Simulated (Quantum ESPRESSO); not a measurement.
# KClO3: valence-band photoemission, part 2 of 2

Aim: the valence spectrum of KClO3 from He I to hard X-rays, and which orbitals make each feature.

Quantum ESPRESSO 7.5; DFT, PBEsol, plane waves, ultrasoft GBRV pseudopotentials, scalar-relativistic (the session's first sound run).

So far. Step 2 (The base run: self-consistent run): At this level the gap is 5.14 eV on the k-mesh of the self-consistent run, which can miss the band edges.

### Step 4. Projected DOS and spectra (continued)

How the area divides among the shells (%):

```
shell  21.2 eV  40.8 eV  60 eV  1486.7 eV  5950 eV
 K 3p      0.0      4.2    6.2       35.0     24.3
Cl 3s      0.0      1.0    1.7       13.1     27.4
Cl 3p     13.9      1.5    3.6        9.4      5.8
 O 2s      0.0      7.8   12.5       35.7     40.3
 O 2p     86.0     85.5   75.9        6.6      1.9
```

### Step 5. The base run: bands

The bands are solved at chosen points on the fixed potential.

Input file bands.in:

```
&control
  calculation = 'bands'
  prefix = 'pes'
  outdir = './tmp'
  pseudo_dir = './pp'
  verbosity = 'high'
/
&system
  ibrav = 0
  nat = 5
  ntyp = 3
  ecutwfc = 40.0
  ecutrho = 200.0
  occupations = 'smearing'
  nbnd = 31
  smearing = 'fd'
  degauss = 0.00147
/
&electrons
  conv_thr = 3e-08
  mixing_beta = 0.5
  electron_maxstep = 120
  diago_full_acc = .true.
/
ATOMIC_SPECIES
K 39.0983 k_pbesol_v1.4.uspp.F.UPF
Cl 35.4500 cl_pbesol_v1.4.uspp.F.UPF
O 15.9990 o_pbesol_v1.2.uspp.F.UPF
CELL_PARAMETERS angstrom
 2.912008200 1.681248718 3.034903401
 -2.912008200 1.681248718 3.034903401
 0.000000000 -3.362497436 3.034903401
ATOMIC_POSITIONS crystal
K 0.981463000 0.981463000 0.981463000
Cl 0.489136000 0.489136000 0.489136000
O 0.412752000 0.412752000 0.828861000
O 0.412752000 0.828861000 0.412752000
O 0.828861000 0.412752000 0.412752000
K_POINTS crystal
87
 0.00000000 0.00000000 0.00000000 1
 0.04166667 0.04166667 0.04166667 1
 0.08333333 0.08333333 0.08333333 1
 0.12500000 0.12500000 0.12500000 1
 0.16666667 0.16666667 0.16666667 1
 0.20833333 0.20833333 0.20833333 1
 ! [... 79 more points ...]
 0.04166667 0.00000000 0.04166667 1
 0.00000000 0.00000000 0.00000000 1
```

The run is started by

```bash
$ OMP_NUM_THREADS=1 mpirun -n 4 pw.x -nk 4 -in bands.in > bands.out
```

The job ended after 60 s (4 MPI ranks of Arm Neoverse V1, shared host).

This step gave:

* gap on the path: 5.141 eV
* least direct gap on the path: 5.141 eV
* valence top on path: 0 eV

Electronic bands along the path, in eV, zero at the valence-band maximum; v1 is the highest filled band, c1 the lowest empty one:

```
     point     v4     v3     v2     v1    c1    c2    c3
         Γ  -1.46  -1.46  -0.72  -0.43  5.60  6.72  6.72
   halfway  -1.32  -1.32  -0.43  -0.36  5.91  5.91  6.04
         T  -1.16  -1.16  -0.28   0.00  5.14  5.14  5.88
   halfway  -1.20  -1.17  -0.30  -0.01  5.18  5.19  5.99
        H2  -1.29  -1.20  -0.37  -0.05  5.28  5.35  6.28
jump to H0  -1.29  -1.20  -0.37  -0.05  5.28  5.35  6.28
   halfway  -1.54  -1.40  -0.59  -0.25  5.64  6.15  7.23
         L  -1.58  -1.54  -0.62  -0.41  5.74  6.77  7.19
   halfway  -1.57  -1.50  -0.56  -0.53  6.03  6.49  6.75
         Γ  -1.46  -1.46  -0.72  -0.43  5.60  6.72  6.72
   halfway  -1.61  -1.50  -0.59  -0.45  6.05  6.56  6.87
        S0  -1.56  -1.29  -0.52  -0.18  5.54  5.74  7.14
jump to S2  -1.56  -1.29  -0.52  -0.18  5.54  5.74  7.14
   halfway  -1.57  -1.26  -0.49  -0.17  5.53  5.65  7.12
         F  -1.57  -1.25  -0.49  -0.17  5.53  5.61  7.11
   halfway  -1.59  -1.35  -0.48  -0.46  6.02  6.13  6.66
         Γ  -1.46  -1.46  -0.72  -0.43  5.60  6.72  6.72
```

At this level the gap is 5.14 eV on the path.

On this path the gap is direct, 5.14 eV, with the valence top at T and the conduction bottom at T.

### Step 6. With LDA: self-consistent run

This step: DFT, LDA, plane waves, ultrasoft GBRV pseudopotentials, scalar-relativistic (Quantum ESPRESSO 7.5).

The run is repeated with LDA on the same cell, to see how much the levels hang on the functional.

Input file scf.in:

```
&control
  calculation = 'scf'
  prefix = 'pes'
  outdir = './tmp'
  pseudo_dir = './pp'
  tprnfor = .true.
  tstress = .true.
/
&system
  ibrav = 0
  nat = 5
  ntyp = 3
  ecutwfc = 40.0
  ecutrho = 200.0
  occupations = 'smearing'
  nbnd = 31
  smearing = 'fd'
  degauss = 0.00147
/
&electrons
  conv_thr = 3e-08
  mixing_beta = 0.5
  electron_maxstep = 120
/
ATOMIC_SPECIES
K 39.0983 k_lda_v1.4.uspp.F.UPF
Cl 35.4500 cl_lda_v1.4.uspp.F.UPF
O 15.9990 o_lda_v1.2.uspp.F.UPF
CELL_PARAMETERS angstrom
 2.912008200 1.681248718 3.034903401
 -2.912008200 1.681248718 3.034903401
 0.000000000 -3.362497436 3.034903401
ATOMIC_POSITIONS crystal
K 0.981463000 0.981463000 0.981463000
Cl 0.489136000 0.489136000 0.489136000
O 0.412752000 0.412752000 0.828861000
O 0.412752000 0.828861000 0.412752000
O 0.828861000 0.412752000 0.412752000
K_POINTS automatic
6 6 6 0 0 0
```

The run is started by

```bash
$ OMP_NUM_THREADS=1 mpirun -n 4 pw.x -nk 4 -in scf.in > scf.out
```

Elapsed: 15 s, on 4 MPI ranks; 58 s of CPU time.

Numbers from this step:

| Quantity | Value |
| --- | --- |
| free energy | -2543.4594 eV |
| Fermi energy | 6.403 eV |
| pressure | -4.599 GPa |
| gap on the k-mesh | 5.071 eV |

At this level the gap is 5.07 eV on the k-mesh of the self-consistent run, which can miss the band edges.

### Step 7. With LDA: levels for the DOS

Input file nscf.in:

```
&control
  calculation = 'nscf'
  prefix = 'pes'
  outdir = './tmp'
  pseudo_dir = './pp'
  verbosity = 'high'
/
&system
  ibrav = 0
  nat = 5
  ntyp = 3
  ecutwfc = 40.0
  ecutrho = 200.0
  occupations = 'smearing'
  nbnd = 31
  smearing = 'fd'
  degauss = 0.00147
/
&electrons
  conv_thr = 3e-08
  mixing_beta = 0.5
  electron_maxstep = 120
  diago_full_acc = .true.
/
ATOMIC_SPECIES
K 39.0983 k_lda_v1.4.uspp.F.UPF
Cl 35.4500 cl_lda_v1.4.uspp.F.UPF
O 15.9990 o_lda_v1.2.uspp.F.UPF
CELL_PARAMETERS angstrom
 2.912008200 1.681248718 3.034903401
 -2.912008200 1.681248718 3.034903401
 0.000000000 -3.362497436 3.034903401
ATOMIC_POSITIONS crystal
K 0.981463000 0.981463000 0.981463000
Cl 0.489136000 0.489136000 0.489136000
O 0.412752000 0.412752000 0.828861000
O 0.412752000 0.828861000 0.412752000
O 0.828861000 0.412752000 0.412752000
K_POINTS automatic
10 10 10 0 0 0
```

The run is started by

```bash
$ OMP_NUM_THREADS=1 mpirun -n 4 pw.x -nk 4 -in nscf.in > nscf.out
```

Run time: 84 s. Hardware: 4 MPI ranks.

This step gave:

| Item | Value |
| --- | --- |
| Fermi energy | 6.399 eV |

### Step 8. Projected DOS and spectra

Input file projwfc.in:

```
&projwfc
  prefix = 'pes'
  outdir = './tmp'
  filpdos = 'pes'
  ngauss = 0
  degauss = 0.00735
  DeltaE = 0.05
  Emin = -23.6
  Emax = 18.4
/
```

The run is started by

```bash
$ OMP_NUM_THREADS=1 mpirun -n 4 projwfc.x -nk 4 -in projwfc.in > projwfc.out
```

Wall time 2 s (4 MPI ranks); 8.2 s of CPU time.

Numbers from this step:

```yaml
gap_from_the_dos_mesh: 5.071 eV
share_of_occupied_states_in_no_projected_shell: 0.0142 of the occupied states in the window
```

Maxima picked by a test of local sharpness, so broad peaks and shoulders can be missing; peaks within 0.45 eV of a curve's cut are left out. Valence peaks, by row:

```
photon energy (eV)  binding energy (eV)  height (% of the maximum within 13 eV)  main shell  its share (%)
              21.2                6.311                                   64.22        O 2p          66.87
              21.2                2.711                                   92.41        O 2p           99.6
              21.2                1.511                                     100        O 2p          98.31
              21.2               0.5107                                   97.04        O 2p          97.35
              40.8                23.86                                   5.649        O 2p          53.22
              40.8                18.71                                   11.95        O 2s          66.49
              40.8                11.01                                   17.69        K 3p          75.56
              40.8                10.46                                   11.35        O 2p          39.18
              40.8                6.311                                   49.86        O 2p          87.38
              40.8                2.711                                   93.45        O 2p          99.86
              40.8                1.511                                     100        O 2p          99.69
              40.8               0.5107                                   96.31        O 2p          99.46
               100                23.86                                   13.24        O 2s          45.67
               100                18.71                                   38.91        O 2s           75.6
               100                11.01                                   79.31        K 3p          89.05
               100                6.311                                   70.95        O 2p          60.67
               100                2.711                                   92.75        O 2p          99.41
               100                1.511                                     100        O 2p          98.49
               100               0.5107                                    97.2        O 2p          97.37
              1487                23.86                                   18.41       Cl 3s          60.24
              1487                18.71                                   38.53        O 2s          84.84
              1487                11.01                                     100        K 3p          91.19
              1487                6.311                                    30.9        O 2s          52.31
              1487                2.711                                   7.916        O 2p          91.76
              1487                1.511                                     9.3        O 2p          83.44
              1487               0.3607                                   12.33        O 2p          45.83
              5950                23.86                                   37.94       Cl 3s          74.45
              5950                18.71                                   49.88        O 2s          90.35
              5950                11.01                                     100        K 3p          84.19
              5950                10.51                                   59.15       Cl 3s           36.1
              5950                6.311                                   33.45        O 2s          66.63
              5950                1.511                                   4.777        O 2p          59.91
              5950               0.2607                                   15.88       Cl 3s           74.7
```

Spectra as before, but with a recipe of its own (widths, and in some runs the light), which changes peak heights and what is resolved: Gaussian 0.1 eV, Lorentzian 0.05 eV plus 0.03 times the binding energy, unpolarised light, analyser at 45°, Fermi edge at 20 K; some photon energies differ too.

The two runs compared:

```
                  quantity  this run  base run  difference
gap from the DOS mesh (eV)     5.071     5.141     -0.0700
```

The two runs differ clearly in the gap from the DOS mesh: 5.07 eV against 5.14 eV.

### Step 9. With LDA: bands

Changes to bands.in since step 5:

```diff
@@ -25,5 +25,5 @@
 ATOMIC_SPECIES
-K 39.0983 k_pbesol_v1.4.uspp.F.UPF
-Cl 35.4500 cl_pbesol_v1.4.uspp.F.UPF
-O 15.9990 o_pbesol_v1.2.uspp.F.UPF
+K 39.0983 k_lda_v1.4.uspp.F.UPF
+Cl 35.4500 cl_lda_v1.4.uspp.F.UPF
+O 15.9990 o_lda_v1.2.uspp.F.UPF
 CELL_PARAMETERS angstrom
```

The run is started by

```bash
$ OMP_NUM_THREADS=1 mpirun -n 4 pw.x -nk 4 -in bands.in > bands.out
```

Elapsed: 65 s, on 4 MPI ranks; 4.4 min of CPU time.

Numbers from this step:

* gap on the path: 5.071 eV
* least direct gap on the path: 5.071 eV

The electronic bands at the labelled points (eV, zero at the valence-band maximum; v1 is the highest filled band, c1 the lowest empty one):

```
     point     v4     v3     v2     v1    c1    c2    c3
         Γ  -1.47  -1.47  -0.74  -0.43  5.38  6.67  6.67
   halfway  -1.33  -1.33  -0.45  -0.36  5.85  5.85  5.89
         T  -1.16  -1.16  -0.28   0.00  5.07  5.07  5.75
   halfway  -1.20  -1.17  -0.30  -0.01  5.11  5.12  5.86
        H2  -1.29  -1.21  -0.37  -0.05  5.21  5.28  6.16
jump to H0  -1.29  -1.21  -0.37  -0.05  5.21  5.28  6.16
   halfway  -1.55  -1.41  -0.59  -0.25  5.57  6.09  7.14
         L  -1.60  -1.55  -0.63  -0.42  5.67  6.72  7.10
   halfway  -1.58  -1.51  -0.57  -0.53  5.87  6.37  6.70
         Γ  -1.47  -1.47  -0.74  -0.43  5.38  6.67  6.67
   halfway  -1.63  -1.51  -0.60  -0.46  5.97  6.51  6.69
        S0  -1.58  -1.29  -0.52  -0.18  5.47  5.67  7.03
jump to S2  -1.58  -1.29  -0.52  -0.18  5.47  5.67  7.03
   halfway  -1.58  -1.27  -0.50  -0.17  5.46  5.57  7.01
         F  -1.59  -1.26  -0.49  -0.17  5.47  5.52  7.00
   halfway  -1.61  -1.36  -0.49  -0.47  5.90  6.08  6.53
         Γ  -1.47  -1.47  -0.74  -0.43  5.38  6.67  6.67
```

Side by side:

```
                         quantity  this run  base run  difference
             gap on the path (eV)    5.0706    5.1409     -0.0703
least direct gap on the path (eV)    5.0706    5.1409     -0.0703
```

One result that differs is the gap on the path, 5.07 eV against 5.14 eV.

At this level the gap is 5.07 eV on the path.

### Step 10. Other settings: self-consistent run: ecutrho = 320.0, mixing_beta = 0.7 and mixing_mode = "TF"

This step: DFT, PBEsol, plane waves, ultrasoft GBRV pseudopotentials, scalar-relativistic; changed: ecutrho = 320.0, mixing_beta = 0.7, mixing_mode = "TF" (Quantum ESPRESSO 7.5).

Some settings are changed to see whether the read-outs move.

Changes to scf.in since step 6:

```diff
@@ -13,3 +13,3 @@
   ecutwfc = 40.0
-  ecutrho = 200.0
+  ecutrho = 320.0
   occupations = 'smearing'
@@ -21,9 +21,11 @@
   conv_thr = 3e-08
-  mixing_beta = 0.5
+  mixing_beta = 0.7
   electron_maxstep = 120
+  mixing_mode = 'TF'
+  mixing_ndim = 8
 /
 ATOMIC_SPECIES
-K 39.0983 k_lda_v1.4.uspp.F.UPF
-Cl 35.4500 cl_lda_v1.4.uspp.F.UPF
-O 15.9990 o_lda_v1.2.uspp.F.UPF
+K 39.0983 k_pbesol_v1.4.uspp.F.UPF
+Cl 35.4500 cl_pbesol_v1.4.uspp.F.UPF
+O 15.9990 o_pbesol_v1.2.uspp.F.UPF
 CELL_PARAMETERS angstrom
```

The run is started by

```bash
$ OMP_NUM_THREADS=1 mpirun -n 4 pw.x -nk 4 -in scf.in > scf.out
```

It took 20 s on 4 MPI ranks; 79 s of CPU time.

This step gave:

```yaml
free_energy: -2539.6080 eV
fermi_energy: 6.766 eV
pressure: -1.889 GPa
gap_on_the_k_mesh: 5.141 eV
```

Against step 2 (now other density grid and other mixing), the free energy moves by -0.1 meV an atom and the gap on the k-mesh stays at 5.14 eV.

### Step 11. Other settings: levels for the DOS: ecutrho = 320.0, mixing_beta = 0.7 and mixing_mode = "TF"

Changes to nscf.in since step 7:

```diff
@@ -12,3 +12,3 @@
   ecutwfc = 40.0
-  ecutrho = 200.0
+  ecutrho = 320.0
   occupations = 'smearing'
@@ -20,10 +20,12 @@
   conv_thr = 3e-08
-  mixing_beta = 0.5
+  mixing_beta = 0.7
   electron_maxstep = 120
+  mixing_mode = 'TF'
   diago_full_acc = .true.
+  mixing_ndim = 8
 /
 ATOMIC_SPECIES
-K 39.0983 k_lda_v1.4.uspp.F.UPF
-Cl 35.4500 cl_lda_v1.4.uspp.F.UPF
-O 15.9990 o_lda_v1.2.uspp.F.UPF
+K 39.0983 k_pbesol_v1.4.uspp.F.UPF
+Cl 35.4500 cl_pbesol_v1.4.uspp.F.UPF
+O 15.9990 o_pbesol_v1.2.uspp.F.UPF
 CELL_PARAMETERS angstrom
```

The run is started by

```bash
$ OMP_NUM_THREADS=1 mpirun -n 4 pw.x -nk 4 -in nscf.in > nscf.out
```

Wall time 78 s (4 MPI ranks).

This step gave:

```
Fermi energy : 6.728 eV
```

### Step 12. Projected DOS and spectra: ecutrho = 320.0, mixing_beta = 0.7 and mixing_mode = "TF"

Changes to projwfc.in since step 8:

```diff
@@ -7,4 +7,4 @@
   DeltaE = 0.05
-  Emin = -23.6
-  Emax = 18.4
+  Emin = -23.27
+  Emax = 18.73
 /
```

The run is started by

```bash
$ OMP_NUM_THREADS=1 mpirun -n 4 projwfc.x -nk 4 -in projwfc.in > projwfc.out
```

Run time: 2.3 s. Hardware: 4 MPI ranks; 9.3 s of CPU time.

Numbers from this step:

| Item | Value |
| --- | --- |
| gap from the DOS mesh | 5.141 eV |
| share of occupied states in no projected shell | 0.0139 of the occupied states in the window |

This run's widths, added to any smearing of the DOS itself: Gaussian 0.15 eV, Lorentzian 0.05 eV. Table of intensity by binding energy, zero at the valence-band maximum; values in % of the maximum within 13 eV:

```
binding energy (eV)  21.2 eV  150 eV  400 eV  1486.7 eV  9251.7 eV
                  0     13.3    5.07    2.14       1.81       4.94
                  2     2.67   0.986   0.306      0.119     0.0969
                  4    0.381   0.155  0.0626     0.0397     0.0522
                  6     5.66    2.68    1.59       1.43       2.23
                  8    0.301   0.173   0.116      0.110      0.165
                 10        -   0.551   0.506      0.593       1.17
                 12        -   0.478   0.464      0.484      0.626
                 14        -  0.0579  0.0522     0.0557     0.0836
                 16        -  0.0442  0.0377     0.0422     0.0752
                 18        -   0.279   0.235      0.275      0.528
                 20        -   0.171   0.144      0.170      0.335
                 22        -  0.0446  0.0384     0.0529      0.147
                 24        -    28.0    25.2       41.9        148
```

Spectra as before, but with a recipe of its own (widths, and in some runs the light), which changes peak heights and what is resolved: Gaussian 0.15 eV, Lorentzian 0.05 eV plus 0 times the binding energy, unpolarised light, analyser at 90°, Fermi edge at 300 K; some photon energies differ too.

The gap from the DOS mesh moves by 0.00 eV at most against the base run, so this change doesn't matter for them.

### Step 13. Other settings: self-consistent run

The geometry of step 2 again, with the cutoff, the density grid and the solver changed.

This step: DFT, PBEsol, plane waves, ultrasoft GBRV pseudopotentials, scalar-relativistic; changed: ecutwfc = 30, diagonalization = "ppcg" (Quantum ESPRESSO 7.5).

Other settings are tried.

Changes to scf.in since step 10:

```diff
@@ -12,4 +12,4 @@
   ntyp = 3
-  ecutwfc = 40.0
-  ecutrho = 320.0
+  ecutwfc = 30.0
+  ecutrho = 150.0
   occupations = 'smearing'
@@ -21,6 +21,5 @@
   conv_thr = 3e-08
-  mixing_beta = 0.7
+  mixing_beta = 0.5
   electron_maxstep = 120
-  mixing_mode = 'TF'
-  mixing_ndim = 8
+  diagonalization = 'ppcg'
 /
```

The run is started by

```bash
$ OMP_NUM_THREADS=1 mpirun -n 4 pw.x -nk 4 -in scf.in > scf.out
```

Wall time 0.75 s (4 MPI ranks).

The program refused the input before any cycle.

### Step 14. What came out

* least gap on the mesh and the path: 5.14 eV
* strongest listed peak within 13 eV of the zero, at 1486.7 eV: 11.1 eV binding, mostly K 3p
* strongest listed peak within 13 eV of the zero, at 21.2 eV: 1.5 eV binding, mostly O 2p
* PBEsol: gap 5.14 eV, highest Al Kα peak within 13 eV at 11.1 eV (K 3p)
* LDA: gap 5.07 eV, highest Al Kα peak within 13 eV at 11.0 eV (K 3p)
* other settings: gap 5.14 eV, highest Al Kα peak within 13 eV at 11.1 eV (K 3p)

What this shows: KClO3 is an insulator or semiconductor at the base level (gap 5.14 eV), and its valence spectrum changes with photon energy as the shells' cross sections do. At 21.2 eV the valence spectrum has its highest listed peaks within 9.25 eV at 0.5 eV (O 2p), 1.5 eV (O 2p), 2.7 eV (O 2p) and 6.4 eV (O 2p). At 1486.7 eV the valence spectrum has its highest listed peaks within 13 eV at 6.4 eV (O 2s) and 11.1 eV (K 3p). The shell named is the one with most of the intensity, cross sections included, not always the one with most states there. In the main run, from 1486.7 eV towards hard X-rays the Cl 3s share grows by 14 points, as its cross section falls more slowly with photon energy than those of the shells it gains on. With LDA, the gap moves from 5.14 to 5.07 eV. With LDA, the gap on the path moves from 5.14 to 5.07 eV. At 21.2 eV the area is led by O 2p (86 %), at 5950 eV by O 2s (40 %), a shell that the model's window at 21.2 eV leaves out. These are Kohn–Sham levels; self-energy shifts and satellites are missing. Each run has its own recipe for the spectra (widths, photon energies, in some runs the light), so peak heights and places can differ between runs for that reason too. The structure comes from a computed Materials Project entry, not from a measurement. Semilocal Kohn–Sham gaps are too small as a rule.

[Logs are printed without paths, hosts, clocks, repeated set-up lines and the standing remarks that a program may print on its own settings, such as how far it seeks lower states.]

[Hosts, paths, dates, database ids (printed as entryN), source tags and the programs' standing remarks are cut or masked in the printed files.]

[Maps of the electrostatic potential energy from the unnamed code leave out the sawtooth potential of an applied field or a dipole correction, so their vacuum need not be flat; work functions include it.]

[Peak lists hold at most the 14 tallest peaks of each spectrum; further lines can be left out.]
